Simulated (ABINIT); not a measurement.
# Excitons of GeS (Pnma): kernels and approximations, part 2 of 4

Aim: follow the lowest exciton of GeS (Pnma) as the mesh is refined.

ABINIT 10.8.3; PBE and many-body steps on it, plane waves. Known limits of the many-body steps: not at the basis limit; no spin-orbit coupling; coarse k mesh; bindings not settled in the k mesh.

So far. Step 4 (Self-energy, 1×4×4 mesh, 228 bands, screening to 130.6 …): The gap on the mesh goes from 1.13 eV to 1.69 eV, a correction of +0.56 eV. Step 5 (Excitons): The lowest state lies at 1.481 eV, 0.209 eV under the direct gap.

## (6) Model screening

Level of this step: Bethe-Salpeter equation on PBE with a scissors shift, plane waves, norm-conserving pseudopotentials (ABINIT).

Input file run.abi:

```
acell 3*1.0 Angstrom
rprim 
  10.481000000000 0.000000000000 0.000000000000
  0.000000000000 3.646000000000 0.000000000000
  0.000000000000 0.000000000000 4.299000000000
ntypat 2
znucl 32 16
natom 8
typat 1 1 1 1 2 2 2 2
xred 
  0.122100000000 0.250000000000 0.127700000000
  0.377900000000 0.750000000000 0.627700000000
  0.622100000000 0.250000000000 0.372300000000
  0.877900000000 0.750000000000 0.872300000000
  0.849500000000 0.250000000000 0.502300000000
  0.650500000000 0.750000000000 0.002300000000
  0.349500000000 0.250000000000 0.997700000000
  0.150500000000 0.750000000000 0.497700000000
pp_dirpath "pseudos"
pseudos "Ge.upf, S.upf"
ecut 56
ngkpt 1 4 4
nshiftk 1
shiftk 0 0 0
kptopt 1
chksymbreak 0
istwfk *1
occopt 1
irdwfk 1
optdriver 99
bs_calctype 1
mbpt_sciss 0.559 eV
bs_loband 55
nband 57
bs_exchange_term 1
bs_coulomb_term 21
bs_coupling 0
bs_algorithm 1
bs_freq_mesh 0 5 0.05 eV
zcut 0.1 eV
ecuteps 3
ecutwfn 28
inclvkb 2
mdf_epsinf 11.84
irdden 1
indata_prefix "in"
outdata_prefix "out"
tmpdata_prefix "tmp"
```

Started as:

```console
$ OMP_NUM_THREADS=1 mpirun -n 8 abinit run.abi > log
```

Numbers of over 12 decimals in the logs are rounded to 6 here.

Output:

```text
.Version 10.8.3 of ABINIT. v10.8.2 released Aug 2026.

 Symmetries : space group Pn m a (# 62); Bravais oP (primitive ortho.)
[... echo of the input left out ...]
== DATASET  1 ==================================================================
-   mpi_nproc: 8, omp_nthreads: 1 (-1 if OMP is not activated)

--- !DatasetInfo
iteration_state: {dtset: 1, }
dimensions: {natom: 8, nkpt: 9, mband: 57, nsppol: 1, nspinor: 1, nspden: 1, mpw: 7876, }
cutoff_energies: {ecut:  28.0, pawecutdg:  -1.0, }
electrons: {nelect:   1.12000000E+02, charge:   0.00000000E+00, occopt:   1.00000000E+00, tsmear:   1.00000000E-02, }

 Exciton: Calculation of dielectric properties by solving the Bethe-Salpeter equation
 in frequency domain and reciprocal space on a transitions basis set.
 Based on a program developed by L. Reining, V. Olevano, F. Sottile,
 S. Albrecht, and G. Onida. Incorporated in ABINIT by M. Giantomassi.

.Using double precision arithmetic ; gwpc =  8

[... cell and pseudopotentials left out ...]
--------------------------------------------------------------------------------

 ==== K-mesh for the wavefunctions ====
 Number of points in the irreducible wedge :     9
[... list of points left out ...]
 Together with  8 symmetry operations and time-reversal symmetry
 yields    16 points in the full Brillouin Zone.

 ==== Q-mesh for the screening function ====
 Number of points in the irreducible wedge :     9
[... list of points left out ...]
 Together with  8 symmetry operations and time-reversal symmetry
 yields    16 points in the full Brillouin Zone.

 vcoul_init : cutoff-mode = AUXILIARY_FUNCTION
 q-points for optical limit:   1
     1)      0.000010    0.000020    0.000030
 setmesh: FFT mesh size selected  =    72x   30x   32
          total number of points  =        69120
[...]
q = (  0.000000  0.000000  1.292964) [r.l.u.]
 Number of electrons calculated from density =  111.4867; Expected =  112.0000
 average of density, n =  0.100563
 r_s =    1.3340
 omega_plasma =   30.5897 [eV]

. Writing resonant excitonic Hamiltonian on file out_BSR; file size=   0.00 [Gb].
 Direct diagonalization of the resonant excitonic Hamiltonian, Matrix size= 32
. Using LAPACK sequential version.
 Excitonic eigenvalues in eV up to n=   32
   1.48673   1.97511   1.97542   2.14628   2.17737   2.24340   2.25629   2.31319
   2.32705   2.34109   2.40066   2.40248   2.40343   2.49105   2.53859   2.55187
   2.64002   2.65181   2.67123   2.67243   2.95794   2.95902   2.96236   2.97281
   3.06627   3.09722   3.11058   3.11420   3.13168   3.23738   4.88687   4.88801

 First excitonic eigenvalue=    1.49 [eV]
 Last  excitonic eigenvalue=    4.89 [eV]

 GW  direct gap       1.69  0.00 [eV]
 EXC direct gap       1.49  0.00 [eV]
 EXC binding energy   0.20  0.00 [eV]

 Excitonic eigenvalues up to the GW energy gap [eV]
  1 (  1.49  0.00)

 Macroscopic dielectric function:
 omega [eV] <KS_RPA_nlf>  <GW_RPA_nlf>  <BSE>
   0.0000   4.5295   0.0000   3.7772   0.0000   3.9919   0.0000
   0.0500   4.5317   0.0089   3.7782   0.0041   3.9932   0.0052
   0.1000   4.5383   0.0178   3.7812   0.0082   3.9971   0.0105
[...]
0.4000   4.6763   0.0780   3.8442   0.0347   4.0776   0.0446
   0.4500   4.7177   0.0902   3.8626   0.0395   4.1013   0.0511

 Writing KS-RPA macroscopic dielectric function without local fields to file: out_RPA_NLF_MDF
 Writing GW-RPA macroscopic dielectric function without local fields to file: out_GW_NLF_MDF
 Writing EXC Macroscopic dielectric function to file: out_EXC_MDF

== END DATASET(S) ==============================================================
================================================================================

 -outvars: echo values of variables after computation  --------
           etotal      0.0000000000E+00
            nband          57
             nkpt           9
          spgroup          62
 [... the other variables as echoed above ...]

 Calculation completed.
```

Run time: 11 s. Hardware: 8 MPI ranks of Arm Neoverse V2, shared host; peak memory 2.2 GiB; 88 s of CPU time.

This step gave:

```
direct gap of the transition levels                            : 1.690 eV
transitions in the window                                      : 32
first strong exciton (over a fiftieth of the strongest listed) : 1.487 eV
lowest state                                                   : 1.487 eV
binding of the lowest state below the direct gap               : 0.2033 eV
Coulomb term of one mesh cell                                  : 0.2504 eV
```

The binding is 0.81 times the screened Coulomb term of one mesh cell (0.25 eV), so it is not shown settled.

The lowest state lies at 1.487 eV, 0.203 eV under the direct gap.

## (7) Empty states on the mesh, 2×4×4 mesh, 70 bands

This step: DFT, PBE, plane waves, norm-conserving pseudopotentials.

run.abi: that of step 6 with these lines changed.

```diff
@@ -21,3 +21,3 @@
 ecut 56
-ngkpt 1 4 4
+ngkpt 2 4 4
 nshiftk 1
@@ -26,21 +26,10 @@
 chksymbreak 0
+iscf -2
+irdden 1
 istwfk *1
-occopt 1
-irdwfk 1
-optdriver 99
-bs_calctype 1
-mbpt_sciss 0.559 eV
-bs_loband 55
-nband 57
-bs_exchange_term 1
-bs_coulomb_term 21
-bs_coupling 0
-bs_algorithm 1
-bs_freq_mesh 0 5 0.05 eV
-zcut 0.1 eV
-ecuteps 3
-ecutwfn 28
-inclvkb 2
-mdf_epsinf 11.84
-irdden 1
+nband 70
+nbdbuf 6
+tolwfr 1e-09
+nstep 60
+prtvol 0
 indata_prefix "in"
```

Output:

```text
.Version 10.8.3 of ABINIT. v10.8.2 released Aug 2026.

 Symmetries : space group Pn m a (# 62); Bravais oP (primitive ortho.)
[... echo of the input left out ...]
== DATASET  1 ==================================================================
-   mpi_nproc: 8, omp_nthreads: 1 (-1 if OMP is not activated)

--- !DatasetInfo
iteration_state: {dtset: 1, }
dimensions: {natom: 8, nkpt: 18, mband: 70, nsppol: 1, nspinor: 1, nspden: 1, mpw: 22228, }
cutoff_energies: {ecut:  56.0, pawecutdg:  -1.0, }
[...]
0.07115    0.08517    0.11823    0.12356    0.13827    0.16813    0.16843    0.19930
   0.24085    0.29428    0.30193    0.31183    0.31564    0.32459    0.34494    0.37287
   0.40147    0.42485    0.42883    0.43999    0.44894    0.48734
 prteigrs : prtvol=0 or 1, do not print more k-points.

== END DATASET(S) ==============================================================
================================================================================

 -outvars: echo values of variables after computation  --------
            nband          70
             nkpt          18
          spgroup          62
 [... the other variables as echoed above ...]

 Calculation completed.
```

Run time: 2.1 min. Hardware: 8 MPI ranks; peak memory 1.3 GiB; 17 min of CPU time.

This step gave:

| Property | Result |
| --- | --- |
| gap | 1.131 eV |
| k of the valence top | 0, 0, 0 |
| k of the conduction bottom | 0, 0, 0 |
| least direct gap | 1.131 eV |
| k points computed | 18 |
| lowest point of the top converged band, above the valence top | 2.666 eV |

On this mesh the gap is 1.131 eV.

## (8) k mesh (2×4×4)

This step: Bethe-Salpeter equation on PBE with a scissors shift, plane waves, norm-conserving pseudopotentials.

run.abi: that of step 7 with these lines changed.

```diff
@@ -26,10 +26,21 @@
 chksymbreak 0
-iscf -2
+istwfk *1
+occopt 1
+irdwfk 1
+optdriver 99
+bs_calctype 1
+mbpt_sciss 0.559 eV
+bs_loband 55
+nband 57
+bs_exchange_term 1
+bs_coulomb_term 21
+bs_coupling 0
+bs_algorithm 1
+bs_freq_mesh 0 5 0.05 eV
+zcut 0.1 eV
+ecuteps 3
+ecutwfn 28
+inclvkb 2
+mdf_epsinf 11.84
 irdden 1
-istwfk *1
-nband 70
-nbdbuf 6
-tolwfr 1e-09
-nstep 60
-prtvol 0
 indata_prefix "in"
```

Output:

```text
.Version 10.8.3 of ABINIT. v10.8.2 released Aug 2026.

 Symmetries : space group Pn m a (# 62); Bravais oP (primitive ortho.)
[... echo of the input left out ...]
== DATASET  1 ==================================================================
-   mpi_nproc: 8, omp_nthreads: 1 (-1 if OMP is not activated)

--- !DatasetInfo
iteration_state: {dtset: 1, }
dimensions: {natom: 8, nkpt: 18, mband: 57, nsppol: 1, nspinor: 1, nspden: 1, mpw: 7876, }
cutoff_energies: {ecut:  28.0, pawecutdg:  -1.0, }
electrons: {nelect:   1.12000000E+02, charge:   0.00000000E+00, occopt:   1.00000000E+00, tsmear:   1.00000000E-02, }

 Exciton: Calculation of dielectric properties by solving the Bethe-Salpeter equation
 in frequency domain and reciprocal space on a transitions basis set.
 Based on a program developed by L. Reining, V. Olevano, F. Sottile,
 S. Albrecht, and G. Onida. Incorporated in ABINIT by M. Giantomassi.

.Using double precision arithmetic ; gwpc =  8

[... cell and pseudopotentials left out ...]
--------------------------------------------------------------------------------

 ==== K-mesh for the wavefunctions ====
 Number of points in the irreducible wedge :    18
[... list of points left out ...]
 Together with  8 symmetry operations and time-reversal symmetry
 yields    32 points in the full Brillouin Zone.

 ==== Q-mesh for the screening function ====
 Number of points in the irreducible wedge :    18
[... list of points left out ...]
 Together with  8 symmetry operations and time-reversal symmetry
 yields    32 points in the full Brillouin Zone.

 vcoul_init : cutoff-mode = AUXILIARY_FUNCTION
 q-points for optical limit:   1
     1)      0.000010    0.000020    0.000030
 setmesh: FFT mesh size selected  =    72x   30x   32
[...]
q = (  0.000000  0.000000  1.292964) [r.l.u.]
 Number of electrons calculated from density =  111.4867; Expected =  112.0000
 average of density, n =  0.100563
 r_s =    1.3340
 omega_plasma =   30.5897 [eV]

. Writing resonant excitonic Hamiltonian on file out_BSR; file size=   0.00 [Gb].
 Direct diagonalization of the resonant excitonic Hamiltonian, Matrix size= 64
. Using LAPACK sequential version.
 Excitonic eigenvalues in eV up to n=   32
   1.52539   2.01096   2.01126   2.18300   2.19710   2.28333   2.28981   2.32004
   2.34560   2.35081   2.36092   2.36590   2.43860   2.43921   2.44006   2.49512
   2.52909   2.56033   2.68175   2.68770   2.69419   2.69687   2.70628   2.70764
   2.71984   2.77700   2.99691   2.99720   2.99967   3.00638   3.07438   3.10818

 First excitonic eigenvalue=    1.53 [eV]
 Last  excitonic eigenvalue=    4.93 [eV]

 GW  direct gap       1.69  0.00 [eV]
 EXC direct gap       1.53  0.00 [eV]
 EXC binding energy   0.16  0.00 [eV]

 Excitonic eigenvalues up to the GW energy gap [eV]
  1 (  1.53  0.00)

 Macroscopic dielectric function:
 omega [eV] <KS_RPA_nlf>  <GW_RPA_nlf>  <BSE>
   0.0000   3.2714   0.0000   2.8048   0.0000   2.9129   0.0000
   0.0500   3.2727   0.0053   2.8054   0.0025   2.9136   0.0030
   0.1000   3.2766   0.0106   2.8073   0.0050   2.9159   0.0061
[...]
0.4000   3.3584   0.0461   2.8454   0.0210   2.9622   0.0256
   0.4500   3.3828   0.0532   2.8565   0.0239   2.9758   0.0293

 Writing KS-RPA macroscopic dielectric function without local fields to file: out_RPA_NLF_MDF
 Writing GW-RPA macroscopic dielectric function without local fields to file: out_GW_NLF_MDF
 Writing EXC Macroscopic dielectric function to file: out_EXC_MDF

== END DATASET(S) ==============================================================
================================================================================

 -outvars: echo values of variables after computation  --------
           etotal      0.0000000000E+00
            nband          57
             nkpt          18
          spgroup          62
 [... the other variables as echoed above ...]

 Calculation completed.
```

Elapsed: 20 s, on 8 MPI ranks; peak memory 3.8 GiB; 2.6 min of CPU time.

This step gave:

```
direct gap of the transition levels                            : 1.690 eV
transitions in the window                                      : 64
first strong exciton (over a fiftieth of the strongest listed) : 1.525 eV
lowest state                                                   : 1.525 eV
binding of the lowest state below the direct gap               : 0.1646 eV
Coulomb term of one mesh cell                                  : 0.1987 eV
```

The binding is 0.83 times the screened Coulomb term of one mesh cell (0.20 eV), so it is not shown settled.

The lowest state lies at 1.525 eV, 0.165 eV under the direct gap.

The ε₂ has structure finer than the step of the table below, so its rows give means over 0.2 eV, whole bins alone (the curve runs from 0 to 5 eV). Peaks (eV: height): BSE 2.00: 4.19, 2.30: 5.59, 2.70: 6.48, 3.15: 4.34, 4.65: 1.05; no electron-hole interaction 2.20: 4.08, 2.50: 5.85, 2.85: 6.69, 3.30: 4.70, 4.80: 1.07; Kohn-Sham, no shift 1.60: 4.07, 1.90: 5.91, 2.30: 6.66, 2.75: 4.72, 4.25: 1.06.

Mean over the three Cartesian directions of q; broadening 0.1 eV; transition window only. Limits: finite bands, cutoff and mesh; no spin-orbit coupling; coarse k mesh; exciton not shown settled in the k mesh. The ε₂ by photon energy; means over each step:

```csv
photon energy (eV),BSE,no electron-hole interaction,"Kohn-Sham, no shift"
0.2,0.0123,0.0101,0.0217
0.4,0.0257,0.0210,0.0465
0.6,0.0417,0.0337,0.0793
0.8,0.0626,0.0495,0.131
1.0,0.0928,0.0710,0.245
1.2,0.143,0.103,0.446
1.4,0.265,0.159,1.06
1.6,0.467,0.296,3.41
1.8,1.10,0.508,3.97
2.0,3.49,1.42,4.91
2.2,3.94,3.57,4.75
2.4,4.72,4.53,4.31
2.6,4.55,4.47,4.04
2.8,4.32,5.26,4.04
3.0,3.92,3.74,2.69
3.2,3.85,4.29,1.09
3.4,2.91,3.73,0.598
3.6,1.40,2.39,0.278
3.8,0.707,0.945,0.221
4.0,0.307,0.502,0.370
4.2,0.232,0.256,0.945
4.4,0.375,0.228,0.601
4.6,0.919,0.472,0.357
4.8,0.589,0.965,0.121
```

The window of bands is narrower than in the first exciton run, so this row is not like for like with it.

## (9) Empty states on the mesh, 2×6×4 mesh, 70 bands

This step: DFT, PBE, plane waves, norm-conserving pseudopotentials.

run.abi: that of step 8 with these lines changed.

```diff
@@ -21,3 +21,3 @@
 ecut 56
-ngkpt 2 4 4
+ngkpt 2 6 4
 nshiftk 1
@@ -26,21 +26,10 @@
 chksymbreak 0
+iscf -2
+irdden 1
 istwfk *1
-occopt 1
-irdwfk 1
-optdriver 99
-bs_calctype 1
-mbpt_sciss 0.559 eV
-bs_loband 55
-nband 57
-bs_exchange_term 1
-bs_coulomb_term 21
-bs_coupling 0
-bs_algorithm 1
-bs_freq_mesh 0 5 0.05 eV
-zcut 0.1 eV
-ecuteps 3
-ecutwfn 28
-inclvkb 2
-mdf_epsinf 11.84
-irdden 1
+nband 70
+nbdbuf 6
+tolwfr 1e-09
+nstep 60
+prtvol 0
 indata_prefix "in"
```

Output:

```text
.Version 10.8.3 of ABINIT. v10.8.2 released Aug 2026.

 Symmetries : space group Pn m a (# 62); Bravais oP (primitive ortho.)
[... echo of the input left out ...]
== DATASET  1 ==================================================================
-   mpi_nproc: 8, omp_nthreads: 1 (-1 if OMP is not activated)

--- !DatasetInfo
iteration_state: {dtset: 1, }
dimensions: {natom: 8, nkpt: 24, mband: 70, nsppol: 1, nspinor: 1, nspden: 1, mpw: 22228, }
cutoff_energies: {ecut:  56.0, pawecutdg:  -1.0, }
[...]
0.07115    0.08517    0.11823    0.12356    0.13827    0.16813    0.16843    0.19930
   0.24085    0.29428    0.30193    0.31183    0.31564    0.32459    0.34494    0.37287
   0.40147    0.42485    0.42883    0.43999    0.44894    0.48734
 prteigrs : prtvol=0 or 1, do not print more k-points.

== END DATASET(S) ==============================================================
================================================================================

 -outvars: echo values of variables after computation  --------
            nband          70
             nkpt          24
          spgroup          62
 [... the other variables as echoed above ...]

 Calculation completed.
```

Elapsed: 2.1 min, on 8 MPI ranks; peak memory 1.5 GiB; 17 min of CPU time.

Numbers from this step:

* gap: 1.131 eV
* k of the valence top: 0, 0, 0
* k of the conduction bottom: 0, 0, 0
* least direct gap: 1.131 eV
* k points computed: 24
* lowest point of the top converged band, above the valence top: 2.666 eV

On this mesh the gap is 1.131 eV.

## (10) k mesh (2×6×4)

This step: Bethe-Salpeter equation on PBE with a scissors shift, plane waves, norm-conserving pseudopotentials.

run.abi: that of step 9 with these lines changed.

```diff
@@ -26,10 +26,21 @@
 chksymbreak 0
-iscf -2
+istwfk *1
+occopt 1
+irdwfk 1
+optdriver 99
+bs_calctype 1
+mbpt_sciss 0.559 eV
+bs_loband 55
+nband 57
+bs_exchange_term 1
+bs_coulomb_term 21
+bs_coupling 0
+bs_algorithm 1
+bs_freq_mesh 0 5 0.05 eV
+zcut 0.1 eV
+ecuteps 3
+ecutwfn 28
+inclvkb 2
+mdf_epsinf 11.84
 irdden 1
-istwfk *1
-nband 70
-nbdbuf 6
-tolwfr 1e-09
-nstep 60
-prtvol 0
 indata_prefix "in"
```

Output:

```text
.Version 10.8.3 of ABINIT. v10.8.2 released Aug 2026.

 Symmetries : space group Pn m a (# 62); Bravais oP (primitive ortho.)
[... echo of the input left out ...]
== DATASET  1 ==================================================================
-   mpi_nproc: 8, omp_nthreads: 1 (-1 if OMP is not activated)

--- !DatasetInfo
iteration_state: {dtset: 1, }
dimensions: {natom: 8, nkpt: 24, mband: 57, nsppol: 1, nspinor: 1, nspden: 1, mpw: 7876, }
cutoff_energies: {ecut:  28.0, pawecutdg:  -1.0, }
[...]
Writing KS-RPA macroscopic dielectric function without local fields to file: out_RPA_NLF_MDF
 Writing GW-RPA macroscopic dielectric function without local fields to file: out_GW_NLF_MDF
 Writing EXC Macroscopic dielectric function to file: out_EXC_MDF

== END DATASET(S) ==============================================================
================================================================================

 -outvars: echo values of variables after computation  --------
           etotal      0.0000000000E+00
            nband          57
             nkpt          24
          spgroup          62
 [... the other variables as echoed above ...]

 Calculation completed.
```

Wall time 25 s (8 MPI ranks); peak memory 4.9 GiB; 3.3 min of CPU time.

This step gave:

```
direct gap of the transition levels                            : 1.690 eV
transitions in the window                                      : 96
first strong exciton (over a fiftieth of the strongest listed) : 1.984 eV
lowest state                                                   : 1.533 eV
binding of the lowest state below the direct gap               : 0.1566 eV
Coulomb term of one mesh cell                                  : 0.1736 eV
```

The binding is 0.90 times the screened Coulomb term of one mesh cell (0.17 eV), so it is not shown settled.

The lowest state lies at 1.533 eV, 0.157 eV under the direct gap.

Mean over the three Cartesian directions of q; broadening 0.1 eV; transition window only. Limits: finite bands, cutoff and mesh; no spin-orbit coupling; exciton not shown settled in the k mesh. ε₂ against photon energy; read off at these points:

```csv
photon energy (eV),BSE,no electron-hole interaction,"Kohn-Sham, no shift"
0.00,0,0,0
0.15,0.0131,0.0108,0.0226
0.25,0.0222,0.0182,0.0385
0.40,0.0368,0.0300,0.065
0.55,0.0533,0.0431,0.0970
0.70,0.073,0.0583,0.139
0.80,0.0887,0.0701,0.176
0.95,0.118,0.0914,0.258
1.10,0.158,0.119,0.419
1.20,0.195,0.143,0.530
1.35,0.279,0.191,0.873
1.50,0.456,0.268,2.08
1.60,0.569,0.357,4.12
1.75,0.918,0.533,6.26
1.90,2.20,0.852,8.45
2.05,5.03,1.96,8.69
2.15,6.49,3.97,9.50
2.25,8.97,4.99,9.44
2.30,8.37,6.03,8.25
2.45,7.87,8.59,5.57
2.55,9.14,7.59,4.03
2.60,9.17,8.48,3.91
2.70,7.87,9.50,2.74
2.85,5.91,8.51,3.03
2.95,4.26,6.51,3.25
3.10,2.77,4.07,2.81
3.25,2.92,2.84,1.82
3.30,3.33,2.52,2.02
3.40,3.06,2.94,1.41
3.50,3.02,3.32,0.916
3.65,1.80,2.90,0.791
3.80,1.70,1.80,0.366
3.90,1.02,1.95,0.292
4.05,0.816,0.932,0.324
4.20,0.377,0.833,0.732
4.30,0.296,0.470,0.776
4.45,0.310,0.298,0.383
4.60,0.673,0.318,0.281
4.75,0.585,0.698,0.128
4.85,0.378,0.809,0.0942
5.00,0.280,0.388,0.0692
```

The window of bands is narrower than in the first exciton run, so this row is not like for like with it.

(Continued in part 3 of 4.)

[Paths, hosts, dates, memory and timing lines, banners, echoed tables and standing remarks are left out of the program output.]

[Logs are printed without paths, hosts, clocks, repeated set-up lines and the standing remarks that a program may print on its own settings, such as how far it seeks lower states.]

[Runs of the session that timed out or met a known fault of the program may be left out.]

[Hosts, paths, dates, database ids (printed as entryN), source tags and the programs' standing remarks are cut or masked in the printed files.]

[G0W0 gaps are taken among the corrected bands and points alone; a level outside them can change the order at an edge.]

[Where the unnamed code stands beside ABINIT at settings called matched, ABINIT's density can come from a denser mesh and the files from another edition; pairs whose starting gaps differed by over 0.03 eV were left out, so agreement reads better than it is.]
